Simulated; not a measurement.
# vanadium_Ca (−1) in a 144-atom cell of CaC2 (C2/m), part 2 of 2

Aim: the structure, spin and electronic states of vanadium_Ca in CaC2 (C2/m) with charge −1. The model is a cell of 144 host atoms with 1 Ca taken out and 1 V put in.

Plane-wave PAW DFT, PBEsol; relaxation and single points of a defect supercell at fixed charge in a uniform background.

So far: Starting point; Relaxing the atoms, PBEsol.

## (3) Single point on the relaxed structure

Level of this step: plane-wave PAW DFT, PBEsol; single point of a charged defect supercell on the structure relaxed with PBEsol.

This run also reports how far each state near the gap is spread.

qm1.point/input.yaml reads:

```yaml
crystal:
  checkpoint: "../qm1.relax_smeared.run"
  host: checkpoint
total_charge: -1
basis:
  ecutwfc: 420
  xc_grid: 2
hamiltonian:
  xc: pbesol
kpoints:
  mp_grid: { grid: [1, 1, 1] }
scf:
  occupations: { method: fermi_dirac, width: 0.01 }
  max_iter: 80
output:
  forces: true
  eigenvalues: true
  charged_corrections:
    epsilon: [[4.32, 0.0, -0.05], [0.0, 3.7, 0.0], [-0.05, 0.0, 4.23]]
    static_epsilon: [[8.89, 0.0, 0.78], [0.0, 9.15, 0.0], [0.78, 0.0, 9.66]]
    defect_position: [0.550178, 0.467142, 0.623309]
  eigenstates: { localisation: true }
  populations: true
  band_densities: [{ bands: [v1, v1] }, { bands: [c1, c1] }]
  write_density: true
  write_potential: true
  volumetric_format: npy
checkpoint:
  read: "../qm1.relax_smeared.run"
  write: "../qm1.point.run"
  compress: false
  write_wavefunctions: false
  write_every: 100000
```

The run is started by

```
dft run input.yaml --threads 4 --pin off --max-ram 15073MiB --backend cpu --events-out ev --progress --plain --runs-dir out
```

Numbers of over 12 decimals in the logs are rounded to 6 here.

The program printed:

```text
[...]
crystal.checkpoint: the structure is that of <dir>, a `relax` run, at its step 12: its result, under pbesol at a charge of -1 e; 144 atoms read, 0 with a starting moment; crystal.structure_sha256 for this input is
[...]
Crystal: 144 atoms, lattice volume = 2253.043 Å³
Basis set: ecut = 420 eV, 44029 PW (Γ), exchange–correlation on 216×162×200 points (8 copies of the dense FFT grid, shifted against one another)
Bands: 578, of which v1, the nominal top of the filled ones, is band 434 counted from 1 (433 counted from 0)
Symmetry: 1 space group operations
[...]
k-points: 1
[...]
Stability of the state it starts from, as read at its close in the unpolarized treatment: not read negative (Ritz values of 1 − χ₀K, real part plus size of imaginary part, from 1.1 to 1.5, by its mixing steps under no symmetry)
[...]
SCF iter   1: F=—  HF=-110854.216247 eV  |F-HF|=—  |Δ(HF+E_count)|=         —  Δρ=3.35e-7  dr2=1.56e-9  ethr=1.00e-12  ⟨swp⟩=4.0  Hψ=1387  notcnv=0
[...]
SCF iter   2: F=-110854.216247 eV  HF=-110854.216247 eV  |F-HF|=5.82e-11  |Δ(HF+E_count)|=  2.33e-10  Δρ=9.42e-8  dr2=2.52e-10  ethr=1.00e-12  ⟨swp⟩=7.0  Hψ=2225  notcnv=0
SCF 1 converged in 2 iterations: F = -110854.216247 eV  dr2 = 2.52e-10
[...]
SCF converged after 2 iterations
Free energy (F): -110854.216247 eV
[...]
Internal energy: -110854.216247 eV  (E = F + TS)
E sigma→0 (E₀):  -110854.216247 eV
Fermi energy:    6.549756 eV
[...]
--- Forces (eV/Å), atoms counted from 1 ---
  atom   1  Ca     0.00047786    -0.00015385    -0.00020719
  atom   2  Ca     0.00028210    -0.00027764     0.00053437
  [... 42 atoms left out ...]
  atom  45  C     -0.00061080    -0.00143068    -0.00012256
  [... 2 atoms left out ...]
  atom  48  C      0.00234384     0.00030394    -0.00416690
  [... 4 atoms left out ...]
  atom  53  C     -0.00332216    -0.00197265    -0.00005131
  [... 3 atoms left out ...]
  atom  57  C     -0.00223417     0.00120666    -0.00276189
  [... 26 atoms left out ...]
  atom  84  C      0.00250092    -0.00060408    -0.00243208
  [... 4 atoms left out ...]
  atom  89  C     -0.00299892    -0.00011618     0.00124270
  [... 1 atom left out ...]
  atom  91  V      0.00194379     0.00208763     0.00223036
  [... 1 atom left out ...]
  atom  93  C     -0.00090079    -0.00193445    -0.00414386
  atom  94  C     -0.00105359     0.00175244     0.00061729
  [... 1 atom left out ...]
  atom  96  C     -0.00176445     0.00014954    -0.00026358
  [... 48 atoms left out ...]
  max |Σ_I F_I| component: 2.99e-6 eV/Å
[...]
F Makov-Payne    = n/a  (the rows are of the electrons' constant alone; dft place-levels tells what screens the charge)
[...]
--- Band table (eV) ---
[...]
--- Löwdin populations: 144 sites ---
  site symbol       q [e]
     0     Ca      8.3874
     1     Ca      8.3865
  [... 42 atoms left out ...]
    44      C      4.6788
  [... 2 atoms left out ...]
    47      C      4.6747
  [... 4 atoms left out ...]
    52      C      4.7033
  [... 3 atoms left out ...]
    56      C      4.4429
  [... 26 atoms left out ...]
    83      C      4.6622
  [... 4 atoms left out ...]
    88      C      4.6873
  [... 1 atom left out ...]
    90      V     12.1334
  [... 1 atom left out ...]
    92      C      4.4475
    93      C      4.6638
  [... 1 atom left out ...]
    95      C      4.4739
  [... 48 atoms left out ...]
  spilling = 0.013397 (of n_electrons = 868.000000)
--- Band densities, each state counted as filled ---
  window                                       electrons  max residual (eV)  cut levels
  bands: [v1, v1]                               2.000000             2.8e-9           0
  bands: [c1, c1]                               2.000000             5.1e-6           0
```

It took 37 s on 4 threads of Arm Neoverse V1, shared host; peak memory 3.4 GiB; 2.4 min of CPU time.

States next to the filling edge at the first k-point, on the run's own zero (eigenstates.tsv). The participation number counts the atoms that a state is spread over, of 144; bands count from 0.

```
spin  band  energy (eV)  occupation  participation  largest share on  share
both   428        4.424        2.00           38.1               C42   0.08
both   429        4.431        2.00           27.1              C113   0.11
both   430        4.467        2.00           32.6              C108   0.08
both   431        4.563        2.00           12.8               C48   0.15
both   432        6.177        2.00            8.7               V91   0.31
both   433        6.354        2.00            5.3               V91   0.40
both   434        6.746        0.00           32.2               V91   0.16
both   435        6.807        0.00            3.5               V91   0.52
both   436        7.210        0.00          110.0               C70   0.02
both   437        7.235        0.00          104.9              C131   0.02
both   438        7.268        0.00           99.0              C129   0.02
```

Under PBEsol at the zone centre alone, the highest filled state is spread over 5 of 144 atoms, and the lowest empty one, 0.39 eV above it, is spread over 32 of 144 atoms.

Löwdin populations of the atoms near the centre, and their excess over far atoms of the same element, which can also hold differences between inequivalent host sites (the log counts sites from 0):

```csv
atom,distance from the centre (Å),electrons,excess
V91,0.44,12.133,-
C93,1.98,4.447,-0.246
C57,1.99,4.443,-0.250
C48,2.23,4.675,-0.018
C84,2.30,4.662,-0.031
C96,2.35,4.474,-0.219
C53,2.59,4.703,0.010
C89,2.62,4.687,-0.006
```

Smooth density of the highest filled band in the bc plane at fractional x = 0.550, through the centre, with atoms of Ca and C and V within 0.45 Å of it.

Values in Å⁻³, 13 rows by 16 columns, each cell a mean:
```
0.00 0.00 0.00 0.00 0.00 0.00 0.00 0.00 0.00 0.00 0.00 0.00 0.00 0.00 0.00 0.00
0.00 0.00 0.00 0.00 0.00 0.00 0.00 0.00 0.00 0.00 0.00 0.00 0.00 0.00 0.00 0.00
0.00 0.00 0.00 0.00 0.00 0.00 0.00 0.00 0.00 0.00 0.00 0.00 0.00 0.00 0.00 0.00
0.00 0.00 0.00 0.00 0.00 0.00 0.00 0.00 0.00 0.00 0.00 0.00 0.00 0.00 0.00 0.00
0.00 0.00 0.00 0.00 0.00 0.00 0.01 0.17 0.03 0.00 0.00 0.00 0.00 0.00 0.00 0.00
0.00 0.00 0.00 0.00 0.00 0.00 0.00 0.37 0.15 0.01 0.00 0.00 0.00 0.00 0.00 0.00
0.00 0.00 0.00 0.00 0.00 0.00 0.00 0.03 0.02 0.01 0.01 0.01 0.00 0.00 0.00 0.00
0.00 0.00 0.00 0.00 0.00 0.00 0.00 0.00 0.00 0.01 0.02 0.01 0.00 0.00 0.00 0.00
0.00 0.00 0.00 0.00 0.00 0.00 0.00 0.00 0.00 0.00 0.00 0.00 0.00 0.00 0.00 0.00
0.00 0.00 0.00 0.00 0.00 0.00 0.00 0.00 0.00 0.00 0.00 0.00 0.00 0.00 0.00 0.00
0.00 0.00 0.00 0.00 0.00 0.00 0.00 0.00 0.00 0.00 0.00 0.00 0.00 0.00 0.00 0.00
0.00 0.00 0.00 0.00 0.00 0.00 0.00 0.00 0.00 0.00 0.00 0.00 0.00 0.00 0.00 0.00
0.00 0.00 0.00 0.00 0.00 0.00 0.00 0.00 0.00 0.00 0.00 0.00 0.00 0.00 0.00 0.00
```
Columns run along b (12.0 Å), rows up along c (14.7 Å). Atoms in or near the plane, at fractional coordinates: Ca at (0.13, 0.12), C at (0.06, 0.29), Ca at (0.14, 0.63), C at (0.05, 0.78), Ca at (0.47, 0.12), C at (0.39, 0.28), V at (0.48, 0.60), C at (0.39, 0.79), Ca at (0.80, 0.13), C at (0.72, 0.28), Ca at (0.79, 0.61).

Smooth density of the lowest empty band in the bc plane at fractional x = 0.550, through the centre, with atoms of Ca and C and V within 0.45 Å of it.

Values in Å⁻³, 13 rows by 16 columns, each cell a mean:
```
0.00 0.00 0.00 0.00 0.00 0.00 0.00 0.00 0.00 0.00 0.00 0.00 0.00 0.00 0.00 0.00
0.00 0.00 0.00 0.00 0.00 0.00 0.00 0.00 0.00 0.00 0.00 0.00 0.00 0.00 0.00 0.00
0.00 0.00 0.00 0.00 0.00 0.00 0.00 0.00 0.00 0.00 0.00 0.00 0.00 0.00 0.00 0.00
0.00 0.00 0.00 0.00 0.00 0.00 0.00 0.00 0.00 0.00 0.00 0.00 0.00 0.00 0.00 0.00
0.00 0.00 0.00 0.00 0.00 0.00 0.01 0.09 0.07 0.01 0.00 0.00 0.00 0.00 0.00 0.00
0.00 0.00 0.00 0.00 0.00 0.00 0.03 0.21 0.08 0.01 0.00 0.00 0.00 0.00 0.00 0.00
0.00 0.00 0.00 0.00 0.00 0.00 0.01 0.02 0.00 0.00 0.00 0.00 0.00 0.00 0.00 0.00
0.00 0.00 0.00 0.00 0.00 0.00 0.00 0.00 0.00 0.00 0.00 0.00 0.00 0.00 0.00 0.00
0.00 0.00 0.00 0.00 0.00 0.00 0.00 0.00 0.00 0.00 0.00 0.00 0.00 0.00 0.00 0.00
0.00 0.00 0.00 0.00 0.00 0.00 0.00 0.00 0.00 0.00 0.00 0.00 0.00 0.00 0.00 0.00
0.00 0.00 0.00 0.00 0.00 0.00 0.00 0.00 0.00 0.00 0.00 0.00 0.00 0.00 0.00 0.00
0.00 0.00 0.00 0.00 0.00 0.00 0.00 0.00 0.00 0.00 0.00 0.00 0.00 0.00 0.00 0.00
0.00 0.00 0.00 0.00 0.00 0.00 0.00 0.00 0.00 0.00 0.00 0.00 0.00 0.00 0.00 0.00
```
Columns run along b (12.0 Å), rows up along c (14.7 Å). Atoms in or near the plane, at fractional coordinates: Ca at (0.13, 0.12), C at (0.06, 0.29), Ca at (0.14, 0.63), C at (0.05, 0.78), Ca at (0.47, 0.12), C at (0.39, 0.28), V at (0.48, 0.60), C at (0.39, 0.79), Ca at (0.80, 0.13), C at (0.72, 0.28), Ca at (0.79, 0.61).

Electrostatic potential energy in the bc plane at fractional x = 0.550, through the centre, with atoms of Ca and C and V within 0.45 Å of it. With pseudopotentials it is smooth inside the atoms' cores, unlike the true potential.

Ten even steps from '0' (-39 eV) to '9' (10 eV), each cell a mean:
```
9999999999999999999999999999999999
9999999999999999999999999999999999
9999999999999999999999999999999999
9999999999999989999999999999999999
9744899999998426999999998899999999
8535899999997458999999876799999999
9999999999999999999963588999999999
9997545789999999888854699876678999
9972000589999974335899998410048999
9862003799999733434899986200168999
9987678998888743347889998655799999
9999999998899988898779999999999889
9999999999999999999899999999999999
9999999999999999999999999999999999
9999999988999999999989999999999999
9998999999999999999999999999999999
9622799999997437999999985248999999
8645899999996348999999984369999999
9999999999999999999999999999899999
9987556899999986457899999864468999
9851002689999730004899998400037999
9740014899998620026999997300268999
9876678999999876789999998777899999
9999999988999999999989999999999889
```
Columns run along b (12.0 Å; values clipped at the 3rd and 97th percentile), rows up along c (14.7 Å). Atoms in or near the plane, at fractional coordinates: Ca at (0.13, 0.12), C at (0.06, 0.29), Ca at (0.14, 0.63), C at (0.05, 0.78), Ca at (0.47, 0.12), C at (0.39, 0.28), V at (0.48, 0.60), C at (0.39, 0.79), Ca at (0.80, 0.13), C at (0.72, 0.28), Ca at (0.79, 0.61).

From the caveats of place-levels on the PBEsol run of this state at the zone centre alone, each cut to its opening words:

- charge −1: its only k-point is the zone centre, where a defect's energies can be off by tenths of an eV or more

## (4) Summary of results

| Property | Result |
| --- | --- |
| charge | −1 |
| total moment | none, the run has no spin polarisation |
| energy over the lowest state of this charge, uncorrected | 0.31 eV |
| energy gained in the first finished relaxation of this state as set up | 11.72 eV, from the randomly displaced start |
| largest displacement from the ideal sites | 0.67 Å |
| neighbours of V91 | C 1.96, C 2.11, C 2.11, C 2.20, C 2.28, C 2.34, C 2.39 Å |
| move of V91 off its site | 0.44 Å |
| highest filled state at the first k-point | spread over 5 of 144 atoms |
| lowest empty state at the first k-point | 0.39 eV above it, spread over 32 of 144 atoms |

At charge −1 the cell relaxes by 11.72 eV from its start (a figure that depends in part on that start) in its first finished relaxation; after the last one (PBEsol) atoms stand up to 0.67 Å from the ideal sites; at the first k-point the highest filled state is spread over 5 of 144 atoms and the lowest empty one lies 0.39 eV above it. place-levels (PBEsol) holds charge −1 at 2 μB (lowest) and 0 μB (0.32 eV over the lowest). Another run of this charge, with another spin or start, lies 0.31 eV lower under PBEsol at the zone centre alone, so this is not the ground state. The energy fell by 11.719 eV from the randomly displaced start; against the sites as typed, C93 ends farthest off, by 0.67 Å, once the mean shift is taken out. What this leaves open: sampling at the zone centre alone can move energies of charged and open-shell states by tenths of an eV or more in cells of this size; PBEsol makes the gap too small and tends to spread out bound carriers.

[Logs are printed without paths, hosts, clocks, repeated set-up lines and the standing remarks that a program may print on its own settings, such as how far it seeks lower states.]

[Hosts, paths, dates, database ids (printed as entryN), source tags and the programs' standing remarks are cut or masked in the printed files.]

[A defect's name tells the site on which it was built; relaxed atoms can leave that site.]

[For some hosts the program warned that the k-mesh of the response run may be too coarse for force constants and the static dielectric constant; such warnings are not shown here.]
